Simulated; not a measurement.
# Structural relaxation of ThTi2O6 (C2/m) (108 atoms)

How does ThTi2O6 (C2/m) (108 atoms) relax, and what do bonds, charges and levels look like afterwards?

Main program and level: unnamed code; Kohn-Sham DFT, RPBE, PAW (set soft_2), plane waves.

**1. The starting structure**

The cell holds 108 atoms: 12 Th, 24 Ti and 72 O. Cell: a = 9.822 Å, b = 11.472 Å, c = 14.072 Å, α = 90.0°, β = 118.8°, γ = 90.0°. It derives from ThTi2O6 (C2/m), repeated 1×3×2. ThTi2O6, space group C2/m, structure from the Crystallography Open Database, 1 x 3 x 2 conventional cells; every coordinate displaced by a Gaussian of 0.01 Å.

What the set-up can't give: Sampling is at Γ alone, for a cell whose shortest periodic width is 9 Å. No spin–orbit coupling is included, so levels derived from the heavy atoms are approximate.

**2. Single point at the start**

The forces at the start show how far the geometry lies from a minimum of this functional.

Contents of input.yaml:

```yaml
crystal:
  lattice:
    - [9.822, 0.0, 0.0]
    - [0.0, 11.472, 0.0]
    - [-6.78784, 0.0, 12.32665]
  atoms:
    - { symbol: Th, position: [0.00075, 0.0016, 0.00114] }
    - { symbol: Th, position: [0.5009, 0.16598, 0.00014] }
    - { symbol: Ti, position: [0.82186, 0.00015, 0.19713] }
    - { symbol: Ti, position: [0.17916, 0.0006, 0.30269] }
    - { symbol: Ti, position: [0.32155, 0.16671, 0.19674] }
    - { symbol: Ti, position: [0.67977, 0.16711, 0.30341] }
    - { symbol: O, position: [0.79654, 0.16583, 0.20566] }
    - { symbol: O, position: [0.20117, 0.16665, 0.29446] }
    - { symbol: O, position: [0.29731, 0.00086, 0.20648] }
    - { symbol: O, position: [0.70137, 0.00015, 0.29442] }
    - { symbol: O, position: [0.97457, 0.99897, 0.15734] }
    - { symbol: O, position: [0.02558, 0.99937, 0.34436] }
    - { symbol: O, position: [0.475, 0.16717, 0.15758] }
    - { symbol: O, position: [0.52568, 0.16679, 0.3431] }
    - { symbol: O, position: [0.6604, 0.99963, 0.05901] }
    - { symbol: O, position: [0.33948, 0.00026, 0.44146] }
    - { symbol: O, position: [0.16028, 0.16647, 0.05954] }
    - { symbol: O, position: [0.83893, 0.16603, 0.44157] }
    - { symbol: Th, position: [1.0e-05, 0.00026, 0.50022] }
    - { symbol: Th, position: [0.50252, 0.1672, 0.49983] }
    - { symbol: Ti, position: [0.82152, 0.99957, 0.69676] }
    - { symbol: Ti, position: [0.17841, 0.00035, 0.80134] }
    - { symbol: Ti, position: [0.32132, 0.16577, 0.69658] }
    - { symbol: Ti, position: [0.67596, 0.16615, 0.80204] }
    - { symbol: O, position: [0.79781, 0.16438, 0.70602] }
    - { symbol: O, position: [0.2013, 0.16617, 0.7941] }
    - { symbol: O, position: [0.29735, 6.0e-05, 0.70511] }
    - { symbol: O, position: [0.70036, 0.99941, 0.79374] }
    - { symbol: O, position: [0.976, 0.00169, 0.65729] }
    - { symbol: O, position: [0.02646, 0.00074, 0.84264] }
    - { symbol: O, position: [0.47308, 0.1677, 0.65685] }
    - { symbol: O, position: [0.52615, 0.16561, 0.84386] }
    - { symbol: O, position: [0.6601, 0.99872, 0.55842] }
    - { symbol: O, position: [0.33945, 0.00044, 0.94102] }
    - { symbol: O, position: [0.15943, 0.16642, 0.55855] }
    - { symbol: O, position: [0.84134, 0.16578, 0.94117] }
    - { symbol: Th, position: [0.00201, 0.33406, 0.00025] }
    - { symbol: Th, position: [0.49916, 0.50147, 0.99952] }
    - { symbol: Ti, position: [0.82072, 0.33281, 0.19744] }
    - { symbol: Ti, position: [0.17731, 0.33281, 0.30302] }
    - { symbol: Ti, position: [0.32177, 0.50019, 0.19737] }
    - { symbol: Ti, position: [0.6792, 0.50067, 0.30345] }
    - { symbol: O, position: [0.79747, 0.49963, 0.20571] }
    - { symbol: O, position: [0.20316, 0.49978, 0.29483] }
    - { symbol: O, position: [0.29675, 0.33267, 0.20596] }
    - { symbol: O, position: [0.70168, 0.33454, 0.29426] }
    - { symbol: O, position: [0.97168, 0.33252, 0.15657] }
    - { symbol: O, position: [0.02488, 0.33422, 0.34271] }
    - { symbol: O, position: [0.47394, 0.49934, 0.15687] }
    - { symbol: O, position: [0.52691, 0.49905, 0.34394] }
    - { symbol: O, position: [0.65984, 0.33256, 0.05823] }
    - { symbol: O, position: [0.33923, 0.33347, 0.4399] }
    - { symbol: O, position: [0.15971, 0.49903, 0.05776] }
    - { symbol: O, position: [0.83948, 0.50244, 0.4416] }
    - { symbol: Th, position: [0.99958, 0.33431, 0.49906] }
    - { symbol: Th, position: [0.50071, 0.49927, 0.49987] }
    - { symbol: Ti, position: [0.82108, 0.33111, 0.69774] }
    - { symbol: Ti, position: [0.17698, 0.3322, 0.80273] }
    - { symbol: Ti, position: [0.32137, 0.50111, 0.69762] }
    - { symbol: Ti, position: [0.67821, 0.50014, 0.80226] }
    - { symbol: O, position: [0.79866, 0.49936, 0.7054] }
    - { symbol: O, position: [0.20109, 0.49866, 0.79415] }
    - { symbol: O, position: [0.29844, 0.33363, 0.7064] }
    - { symbol: O, position: [0.69897, 0.33311, 0.79301] }
    - { symbol: O, position: [0.97657, 0.33389, 0.65916] }
    - { symbol: O, position: [0.02765, 0.33439, 0.8438] }
    - { symbol: O, position: [0.47389, 0.50074, 0.65784] }
    - { symbol: O, position: [0.52599, 0.50151, 0.84293] }
    - { symbol: O, position: [0.66089, 0.33214, 0.5586] }
    - { symbol: O, position: [0.33839, 0.33393, 0.94165] }
    - { symbol: O, position: [0.1604, 0.50009, 0.5585] }
    - { symbol: O, position: [0.83875, 0.50111, 0.94062] }
    - { symbol: Th, position: [0.00013, 0.66692, 0.99865] }
    - { symbol: Th, position: [0.50019, 0.83278, 0.99971] }
    - { symbol: Ti, position: [0.82101, 0.66784, 0.19653] }
    - { symbol: Ti, position: [0.17794, 0.66572, 0.30176] }
    - { symbol: Ti, position: [0.32256, 0.83244, 0.19778] }
    - { symbol: Ti, position: [0.67673, 0.83383, 0.30083] }
    [... 24 atom lines left out ...]
    - { symbol: O, position: [0.47256, 0.83337, 0.6558] }
    - { symbol: O, position: [0.52556, 0.83186, 0.84267] }
    - { symbol: O, position: [0.65933, 0.66695, 0.55722] }
    - { symbol: O, position: [0.34332, 0.66507, 0.94291] }
    - { symbol: O, position: [0.15941, 0.83393, 0.55795] }
    - { symbol: O, position: [0.84003, 0.83258, 0.94216] }
kpoints:
  mp_grid: { grid: [1, 1, 1] }
hamiltonian:
  xc: rpbe
scf:
  occupations: { method: fixed }
output:
  forces: true
  stress: true
  populations: intrinsic
  dos:
    method: { smearing: { sigma: 0.15 } }
    de: 0.1
    projected: { site_lists: { O: [O], Th: [Th], Ti: [Ti] } }
  eigenvalues: true
```

Started as:

```bash
dft run input.yaml --threads 4 --pin off --max-ram 8192MiB --backend cpu --events-out ev --progress --plain --runs-dir out
```

Numbers of over 12 decimals in the logs are rounded to 6 here.

The log of the run:

```text
Th: projections on atomic orbitals take those of the free atom [Xe 4f14 5d10] 5f0 6s2 6p6 6d2 7s2, of charge +0.00 (hamiltonian.pseudopotentials.projection_atoms); the dataset's partial waves leave at most 9.8e-5 of an orbital's norm unspanned inside its sphere
Engine: dft, aarch64-unknown-linux-gnu
Pseudopotentials: kind: paw
Pseudopotential: Th, paw, valence charge 12, recommended cutoff 420 eV (normal), Th.paw
Pseudopotential: Ti, paw, valence charge 12, recommended cutoff 420 eV (normal), Ti.paw
Pseudopotential: O, paw, valence charge 6, recommended cutoff 420 eV (normal), O.paw
[... 5 lines on functional and potentials left out ...]
Crystal: 108 atoms, lattice volume = 1388.942 Å³
Basis set: ecut = 420 eV, 27193 PW (Γ), exchange–correlation on 144×160×192 points (8 copies of the dense FFT grid, shifted against one another)
Bands: 540, of which v1, the nominal top of the filled ones, is band 432 counted from 1 (431 counted from 0)
Symmetry: 1 space group operations
Space group: P1 (ITA 1), of the structure as read, at distance tolerance 1.1e-4 Å
k-points: 1
[... 10 lines on functional and potentials left out ...]
Initial density: superposition of atomic densities (neutral atoms: chi_scale 0, normalization atom), corrected by the library's trained network
Initial wavefunctions: pseudopotential atomic-orbital guess
Functional: x = rpbe, c = pbe(β = 0.066725)
SCF iter   1: F=—  HF=-260275.008396 eV  |F-HF|=—  |Δ(HF+E_count)|=         —  Δρ=4.28e-3  dr2=1.96e-1  ethr=1.77e-3  ⟨swp⟩=3.0  Hψ=1756  notcnv=0  defer=101
preconditioner: auto → Resta (q_TF=auto, 2.521 Å⁻¹)  ε∞=6.2  [insulator: Δε(μ)=3.308 eV  Ē_g=11.118 eV  n_scr=362 (ndim 8)  ℏωp=25.4 eV  f_vac=0.076  ε∞_Penn≈6.2]
SCF iter   2: F=—  HF=-260275.034183 eV  |F-HF|=—  |Δ(HF+E_count)|=   2.58e-2  Δρ=2.57e-3  dr2=4.68e-2  ethr=2.27e-5  ⟨swp⟩=2.0  Hψ=1030  notcnv=0  defer=106
SCF iter   3: F=—  HF=-260275.047567 eV  |F-HF|=—  |Δ(HF+E_count)|=   1.34e-2  Δρ=1.30e-3  dr2=2.09e-2  ethr=5.41e-6  ⟨swp⟩=2.0  Hψ=657  notcnv=0  defer=106
SCF iter   4: F=—  HF=-260275.054009 eV  |F-HF|=—  |Δ(HF+E_count)|=   6.44e-3  Δρ=3.15e-4  dr2=1.94e-3  ethr=2.42e-6  ⟨swp⟩=2.0  Hψ=657  notcnv=0  defer=106
SCF iter   5: F=—  HF=-260275.054882 eV  |F-HF|=—  |Δ(HF+E_count)|=   8.73e-4  Δρ=1.85e-4  dr2=5.50e-4  ethr=2.25e-7  ⟨swp⟩=2.0  Hψ=724  notcnv=0  defer=101
SCF iter   6: F=—  HF=-260275.055527 eV  |F-HF|=—  |Δ(HF+E_count)|=   6.45e-4  Δρ=9.91e-5  dr2=1.43e-4  ethr=6.37e-8  ⟨swp⟩=2.0  Hψ=754  notcnv=0  defer=101
SCF iter   7: F=—  HF=-260275.055694 eV  |F-HF|=—  |Δ(HF+E_count)|=   1.67e-4  Δρ=2.61e-5  dr2=1.08e-5  ethr=1.65e-8  ⟨swp⟩=2.0  Hψ=754  notcnv=0  defer=101
SCF iter   8: F=—  HF=-260275.057800 eV  |F-HF|=—  |Δ(HF+E_count)|=   2.11e-3  Δρ=2.64e-5  dr2=9.53e-6  ethr=1.25e-9  ⟨swp⟩=3.0  Hψ=936  notcnv=0  defer=101
SCF iter   9: F=—  HF=-260275.057800 eV  |F-HF|=—  |Δ(HF+E_count)|=   3.95e-7  Δρ=7.73e-6  dr2=4.87e-7  ethr=1.10e-9  ⟨swp⟩=2.0  Hψ=655  notcnv=0  defer=101
SCF iter  10: F=—  HF=-260275.057801 eV  |F-HF|=—  |Δ(HF+E_count)|=   7.78e-7  Δρ=2.80e-6  dr2=1.01e-7  ethr=1.16e-11  ⟨swp⟩=15.0  Hψ=2890  notcnv=0
SCF iter  11: F=-260275.057801 eV  HF=-260275.057801 eV  |F-HF|=3.77e-8  |Δ(HF+E_count)|=   6.20e-8  Δρ=2.22e-6  dr2=6.58e-8  ethr=1.16e-11  ⟨swp⟩=4.0  Hψ=1622  notcnv=0
SCF 1 converged in 11 iterations: F = -260275.057801 eV  dr2 = 6.58e-8
  greatest PAW one-centre occupation: 0.999 electrons in one spin orbital (limit 2), on the Ti atom at site 57 (counted from 0), in its partial waves of l = 0
SCF converged after 11 iterations
Free energy (F): -260275.057801 eV
Harris-Foulkes:  -260275.057801 eV  (|F-HF|=3.77e-8)
Internal energy: -260275.057801 eV  (E = F + TS)
E sigma→0 (E₀):  -260275.057801 eV
Fermi energy:    8.628015 eV
--- Per-component energies (eV) ---
  E_band       = -5085.364121
  E_kinetic    = 22009.240384
  E_local      = -59869.750966  (includes V_loc(G=0)·N_el)
  E_nonlocal   = 5327.008677
  E_hartree    = 23235.337815
  E_xc         = -12427.845795
  E_vxc        = -11936.457270  (∫ρ·V_xc dr)
  E_paw        = -181464.372427  (= ΣΔE_a)
  E_vpaw       = -7086.257478  (= ΣTr[D̂ρ^β])
  E_aug_tail   = 0.178108  (compensation charges beyond the density's cutoff)
  E_ewald      = -57081.639935
  E_core_change = -3.213662  (= ΣΔE_core)
  E_smearing   = -0.000000  (= −TS)
  E_closure    = -0.000000  (closes the sum)
  Σ components = -260275.057801   (vs F -260275.057801, Δ=0.00e0)
--- Forces (eV/Å), atoms counted from 1 ---
  atom   1  Th     0.14511122    -0.27901661    -0.17901895
  atom   2  Th    -0.22580494     0.34950503     0.03720529
  atom   3  Ti     0.93509418     0.01425779     1.10661921
  atom   4  Ti    -1.08765681    -0.19300417    -0.50190930
  atom   5  Ti     1.02102502     0.06672755     1.14778630
  atom   6  Ti    -1.08039266    -0.07996503    -1.00806453
  atom   7  O     -1.16640639     0.06163471     0.24019539
  atom   8  O      1.18736137     0.09540455    -0.22391844
  atom   9  O     -1.16550856    -0.32156327     0.07760937
  atom  10  O      1.24589434    -0.00206359    -0.30502304
  atom  11  O      1.00506320     0.07849178    -1.18989778
  atom  12  O     -0.85814526     0.07301599     0.81508771
  atom  13  O      1.00421678    -0.01929936    -1.21434764
  atom  14  O     -0.99553106     0.02016841     1.19729859
[...]
atom 107  O     -0.79924842    -0.18893385    -0.95168437
  atom 108  O      0.88557506     0.12433724     1.44504174
  max |Σ_I F_I| component: 4.61e-5 eV/Å
--- Stress (GPa, compression-positive) ---
        5.662426       0.094270       2.644973
        0.094270       9.061856      -0.014875
        2.644972      -0.014875      10.838705
  P = ⅓ Tr σ = 8.5210 GPa (85.210 kbar)
--- Band table (eV) ---
  k-point 0: bands = ["-47.5171", "-47.4748", "-47.4678", "-47.4541", [... 524 levels ...], "13.9309", "13.9389", "13.9435", "13.9489", "13.9600", "13.9765", "13.9921", "14.0101", "14.0288", "14.0528", "14.0728", "14.0752"]
--- intrinsic populations: 108 sites ---
  site symbol       q [e]
     0     Th     10.7992
     1     Th     10.8050
     2     Ti     10.6765
[...]
107      O      6.5624
  spilling = -0.000000 (of n_electrons = 864.000000)
```

Elapsed: 35 s, on 4 threads of Arm Neoverse V2, shared host; peak memory 2.3 GiB.

Read from the output:

- free energy: -260275.0578 eV
- free energy per atom: -2409.9542 eV/atom
- SCF cycles: 11
- pressure: 8.521 GPa
- r.m.s. force component: 0.7962 eV/Å
- longest force: 2.181 eV/Å
- Fermi energy: 8.628 eV
- gap (highest filled to lowest empty level): 3.271 eV

The r.m.s. force component of 0.80 eV/Å and the pressure of 8.5 GPa set the starting point.

Neighbours are counted within 2.64 Å (O-Ti), 3.18 Å (O-Th).

Length of the force by element and coordination:

| element | coordination | atoms | mean length of the force (eV/Å) | spread | least | most |
| --- | --- | --- | --- | --- | --- | --- |
| O | all | 72 | 1.50 | 0.263 | 1.01 | 2.18 |
| O | 3 | 48 | 1.62 | 0.244 | 1.01 | 2.18 |
| O | 4 | 24 | 1.27 | 0.08 | 1.15 | 1.44 |
| Th | all | 12 | 0.367 | 0.181 | 0.138 | 0.729 |
| Ti | all | 24 | 1.19 | 0.269 | 0.706 | 1.54 |

**3. Relaxation**

The atoms are relaxed in the fixed cell, aiming at the force tolerance of the input.

input.yaml, the sections that differ from step 2:

```yaml
output:
  forces: true
relax:
  f_tol: 0.05
  max_steps: 200
# crystal, kpoints, hamiltonian, scf: as in step 2
```

The log of the run:

```text
[...]
Crystal: 108 atoms, lattice volume = 1388.942 Å³
Basis set: ecut = 420 eV, 27193 PW (Γ), exchange–correlation on 144×160×192 points (8 copies of the dense FFT grid, shifted against one another)
Bands: 540, of which v1, the nominal top of the filled ones, is band 432 counted from 1 (431 counted from 0)
Symmetry: 1 space group operations
[...]
k-points: 1
[...]
SCF iter   1: F=—  HF=-260275.007821 eV  |F-HF|=—  |Δ(HF+E_count)|=         —  Δρ=4.28e-3  dr2=1.96e-1  ethr=1.77e-3  ⟨swp⟩=3.0  Hψ=1711  notcnv=0  defer=101
[...]
SCF iter   8: F=-260275.057794 eV  HF=-260275.057800 eV  |F-HF|=5.76e-6  |Δ(HF+E_count)|=   2.29e-5  Δρ=2.47e-5  dr2=8.99e-6  ethr=1.26e-9  ⟨swp⟩=3.0  Hψ=1282  notcnv=0
SCF 1 converged in 8 iterations: F = -260275.057794 eV  dr2 = 8.99e-6
[...]
relax step   1: F+E_penalty+E_count = -260275.05779442 eV  Δ(F+E_penalty+E_count) = +0.000e0 eV  max|allowed force component| = 1.768e0 eV/Å  Δτ_max = 0.0000 Å  (8 SCF iters, dr2 threshold 6.25e-5 eV, accepted)
[...]
relax step   2: F+E_penalty+E_count = -260278.60064347 eV  Δ(F+E_penalty+E_count) = -3.543e0 eV  max|allowed force component| = 1.055e0 eV/Å  Δτ_max = 0.1114 Å  (8 SCF iters, dr2 threshold 1.00e-4 eV, accepted)
[...]
relax step   3: F+E_penalty+E_count = -260279.37742425 eV  Δ(F+E_penalty+E_count) = -7.768e-1 eV  max|allowed force component| = 1.396e-1 eV/Å  Δτ_max = 0.0920 Å  (8 SCF iters, dr2 threshold 6.96e-5 eV, accepted)
relax step   4: F+E_penalty+E_count = -260279.42977673 eV  Δ(F+E_penalty+E_count) = -5.235e-2 eV  max|allowed force component| = 6.825e-2 eV/Å  Δτ_max = 0.0217 Å  (9 SCF iters, accepted)
[...]
relax step   5: F+E_penalty+E_count = -260279.44064885 eV  Δ(F+E_penalty+E_count) = -1.087e-2 eV  max|allowed force component| = 1.389e-2 eV/Å  Δτ_max = 0.0140 Å  (9 SCF iters, accepted)
SCF converged after 9 iterations
Free energy (F): -260279.440649 eV
[...]
Internal energy: -260279.440649 eV  (E = F + TS)
E sigma→0 (E₀):  -260279.440649 eV
Fermi energy:    8.535466 eV
[...]
--- Forces (eV/Å), atoms counted from 1 ---
  atom   1  Th    -0.00038015     0.00002659    -0.00169524
  atom   2  Th    -0.00010405    -0.00097479    -0.00093600
  atom   3  Ti    -0.00646004     0.00180914    -0.00625595
  atom   4  Ti     0.00419615     0.00118280     0.00409142
  atom   5  Ti    -0.00377855     0.00069421    -0.00492941
  atom   6  Ti     0.00515019    -0.00151803     0.00351010
  atom   7  O      0.00242390     0.00120659    -0.00091959
  atom   8  O     -0.00388903    -0.00152605     0.00051571
  atom   9  O      0.00444271     0.00010456    -0.00046693
  atom  10  O     -0.00423577     0.00070186     0.00190971
  atom  11  O      0.01219325    -0.00118646     0.00106896
  atom  12  O     -0.01166590    -0.00039770    -0.00076190
  atom  13  O      0.01118759     0.00075527     0.00056096
  atom  14  O     -0.01285338    -0.00060353     0.00017365
[...]
atom 107  O     -0.00280496     0.00086316    -0.00660122
  atom 108  O      0.00261830     0.00017288     0.00752288
  max |Σ_I F_I| component: 1.71e-5 eV/Å
--- Relaxed structure (5 steps of the walk, 5 accepted, 0 SCFs on fresh bases) ---
  F+E_penalty+E_count = -260279.44064885 eV   max|allowed force component| = 1.389e-2 eV/Å
  atoms:
    - { symbol: Th, position: [-4.411647753844553e-6, -8.015579443513272e-5, 7.1058365371776885e-6] }
    - { symbol: Th, position: [0.499671, 0.166492, -0.00012437] }
    - { symbol: Ti, position: [0.822473, -0.000101602, 0.195318] }
    - { symbol: Ti, position: [0.177383, -0.000147119, 0.304621] }
[...]
- { symbol: O, position: [0.843635, 0.833326, 0.947733] }
```

Run time: 85 s. Hardware: 4 threads; peak memory 2.3 GiB.

Relaxation path:

```csv
step,energy less that of the first step (eV),largest force component (eV/Å)
1,0.0000,1.7685
2,-3.5428,1.0553
3,-4.3196,0.1396
4,-4.3720,0.0682
5,-4.3829,0.0139
```

The atoms that moved most (Å):

```
atom      dx      dy      dz  length
 O64   0.173   0.001   0.069   0.186
 O79  -0.173   0.006  -0.050   0.180
 O82   0.170  -0.002   0.051   0.177
 O80   0.172  -0.005   0.042   0.177
 O28   0.164   0.006   0.060   0.175
 O98   0.159   0.006   0.064   0.172
 O61  -0.162   0.007  -0.051   0.170
 O62   0.160   0.014   0.055   0.170
```

The relaxation changed the energy by -40.6 meV/atom, and atoms moved by 0.091 Å r.m.s., 0.19 Å at most.

[end of part 1 of 2]

[Logs are printed without paths, hosts, clocks, repeated set-up lines and the standing remarks that a program may print on its own settings, such as how far it seeks lower states.]

[Hosts, paths, dates, database ids (printed as entryN), source tags and the programs' standing remarks are cut or masked in the printed files.]
